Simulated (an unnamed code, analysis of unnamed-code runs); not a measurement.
# VPO5 (Cc): a line between two O sites for an added hole, part 2 of 2

Question: does an added hole stay on the O atom where it is started in VPO5 (Cc), and if so, how high is the barrier for a hop to another O site nearby? Model: a cell of 56 host atoms.

unnamed code; plane-wave PAW DFT, PBEsol+U; relaxation of all atoms of a supercell at fixed charge in a uniform background; PAW set soft_1.

So far. Step 4 (The hole on the second site): The largest changes of the moments are 0.70 μB on O45, -0.03 μB on V7 and 0.02 μB on O55. The largest part sits on the chosen site. Step 5 (Points on the line between the two structures): Under PBEsol+U (8 eV) at the zone centre alone, the highest filled state is spin down, spread over 18 of 56 atoms, and the lowest empty one, 1.91 eV above it, is spin down, spread over 3 of 56 atoms.

**5. Points on the line between the two structures (continued)**

Valence density in the ac plane at fractional y = 0.524, through the centre, with atoms of V and P and O within 0.45 Å of it. It is the smooth field of the valence electrons, not physical close to the nuclei.

Ten even steps from '_' (0.01 × 1e0 e/Å³) to '@' (8.52 × 1e0 e/Å³), each cell a mean:
```
________________......______________________....________
________________::++++::________......____..--++==..____
________________..++##--________::--::..__..::####--____
__________________..::::________::--::..______::--::____
__________________________::::..__....______________....
==______________________..==**--__________________..==##
##..______________________::==::____________________==@@
--..______________::==::____________________________..--
____..--==..____..--%%**..______::==--..________________
____..++%%==..____::==--..______::##%%--________________
______::==--..__________________..--==::________________
__________________________________......________________
________________..::..______________________....________
________________::**++..________......____..--++--______
________________::**##--______..====::..__..--##**::____
__________________..::..______..--==::______..----..____
__________________________....__......______________....
==______________________..==++::____________________==##
##::____________________..--++--____________________==@@
--..__....________::==--........____________________..--
____..--++::______--####::______..--==::________________
____..++%%++..____..====::______..++%%==..______________
______..----..______....__________::==--..______________
____________________________________....________________
```
Columns run along a (10.1 Å), rows up along c (10.1 Å). Atoms in or near the plane, at fractional coordinates: V at (0.99, 0.24), V at (0.99, 0.74), P at (0.68, 0.43), P at (0.69, 0.94), O at (0.38, 0.13), O at (0.37, 0.63), O at (0.62, 0.38), O at (0.63, 0.88), O at (0.84, 0.40), O at (0.85, 0.90), O at (0.65, 0.10), O at (0.64, 0.60), O at (0.15, 0.10), O at (0.15, 0.60) and more.

Electrostatic potential energy in the ac plane at fractional y = 0.524, through the centre, with atoms of V and P and O within 0.45 Å of it. With pseudopotentials it is smooth inside the atoms' cores, unlike the true potential.

Values in eV, 13 rows by 16 columns, each cell a mean:
```
 12  13  12  10   0 -23  -5   9   9   1 -29 -40 -22 -15   3  12
 10  12  12  12   7 -24 -23   3   5 -17 -26 -19 -13 -31 -19   7
 -9   7  11  11  11   8  -1 -23 -24  -6  -2   7   8   4 -10 -22
-33  -1   9   9   8  -1  -4 -23 -34 -10   8  11  11   8 -14 -39
-11  -9 -17  -1  -3 -30 -33  -3  -1 -13 -16   7  12  11   6 -10
  9  -3 -28 -18 -28 -22 -14   4   8 -10 -33  -6  10  12  12  10
 12  12   9   5 -10 -15   3   9   9   2 -27 -28  -3   7  12  12
 12  12  13  12   0 -33 -16   9   7 -15 -29 -36 -25 -31  -5  11
  4  10  12  13  12  -4  -7  -2  -2 -18 -15   0   1 -14  -9  -2
-26   3  11  12  12  10   1 -29 -31  -5   8  11  10   7 -14 -36
-29  -4   1   8   8 -10 -19 -15 -25  -8   1  11  12  10  -2 -29
  3  -9 -33 -16 -14 -23 -31  -3   6 -10 -34  -7  11  12  10   6
 12  10  -4  -6 -27 -24   1   9  10   3 -23 -18   5  11  12  12
```
Columns run along a (10.1 Å; values clipped at the 3rd and 97th percentile), rows up along c (10.1 Å). Atoms in or near the plane, at fractional coordinates: V at (0.99, 0.24), V at (0.99, 0.74), P at (0.68, 0.43), P at (0.69, 0.94), O at (0.38, 0.13), O at (0.37, 0.63), O at (0.62, 0.38), O at (0.63, 0.88), O at (0.84, 0.40), O at (0.85, 0.90), O at (0.65, 0.10), O at (0.64, 0.60), O at (0.15, 0.10), O at (0.15, 0.60) and more.

Free energies from the first end:

```csv
started from,fraction,energy (eV),moment change on O18 (μB),on O45 (μB)
first site,0,0.000,0.71,0.02
first site,0.125,0.039,0.70,0.02
first site,0.25,0.155,0.68,0.03
first site,0.375,0.342,0.66,0.05
first site,0.5,0.593,0.64,0.07
first site,0.625,0.408,0.06,0.65
second site,0.875,0.094,0.03,0.69
second site,0.75,0.215,0.04,0.67
second site,0.625,0.408,0.06,0.65
second site,0.5,0.663,0.09,0.62
second site,0.375,0.342,0.66,0.05
shared,0.5,0.593,0.64,0.07
second site,1,0.052,0.03,0.70
```

**6. Results**

| Item | Value |
| --- | --- |
| barrier forward | 0.59 eV |
| barrier backward | 0.54 eV |
| distance of the two sites without the carrier | 2.48 Å |
| carrier at the midpoint | on one site |

**Reading.** On this line the hole must cross 0.59 eV to hop 2.48 Å; the second site lies 0.05 eV higher, and the way back costs 0.54 eV. At the midpoint the lowest state found keeps the carrier on one site, so the two localised curves cross in a cusp. This suggests weak coupling and a hop slower than the barrier alone implies, though U itself penalises the shared state. The start with the carrier shared fell onto one site. With an assumed attempt frequency of 1e13 per second the rate at 300 K would be 1e+03 per second for this barrier, if every crossing succeeded. A straight line need not be the lowest path, so the true barrier at this U can be lower, or higher if the ends can still break their symmetry; the top can also fall between the computed points, which would raise it. No run compares the localised hole with one spread in the band, so its binding is unknown and the barrier may exceed it. The program's search for lower electronic states was switched off in all runs, so that each state is followed; none is shown to be the lowest at its structure. No image-charge correction is applied; it nearly cancels along the line while the charge stays localised. Limits: sampling at the zone centre alone can move energies of charged and open-shell states by tenths of an eV or more in cells of this size; the images are only 7.6 Å apart; gap and trapping depend on the U chosen (O p 8.0 eV).

Measured cost of this study's runs, whether or not they are used above (unnamed code, VPO5, cutoff 420 eV), on shared hosts:

| run | level | atoms | charge | k-mesh | hardware | runs | wall time |
| --- | --- | --- | --- | --- | --- | --- | --- |
| cell relaxation | PBEsol | 14 | 0 | 6×6×5 | 4 threads of Arm Neoverse V2 | 1 | 2.9 min |
| relaxation of atoms | PBEsol+U | 56 | 0 | 1×1×1 | 8 threads of Arm Neoverse V1 | 1 | 17 s |
| relaxation of atoms | PBEsol+U, spin-polarised | 56 | +1 | 1×1×1 | 8 threads of Arm Neoverse V1 | 2 | 1.7 to 1.8 min each |
| SCF, from a saved state | PBEsol+U, spin-polarised | 56 | +1 | 1×1×1 | 8 threads of Arm Neoverse V1 | 10 | 12 to 75 s each |
| SCF | PBEsol+U, spin-polarised | 56 | +1 | 1×1×1 | 8 threads of Arm Neoverse V1 | 1 | 23 s |

Each time is that of one step. Some steps read the files of earlier runs, which need not all be listed here.

[Logs are printed without paths, hosts, clocks, repeated set-up lines and the standing remarks that a program may print on its own settings, such as how far it seeks lower states.]

[Hosts, paths, dates, database ids (printed as entryN), source tags and the programs' standing remarks are cut or masked in the printed files.]
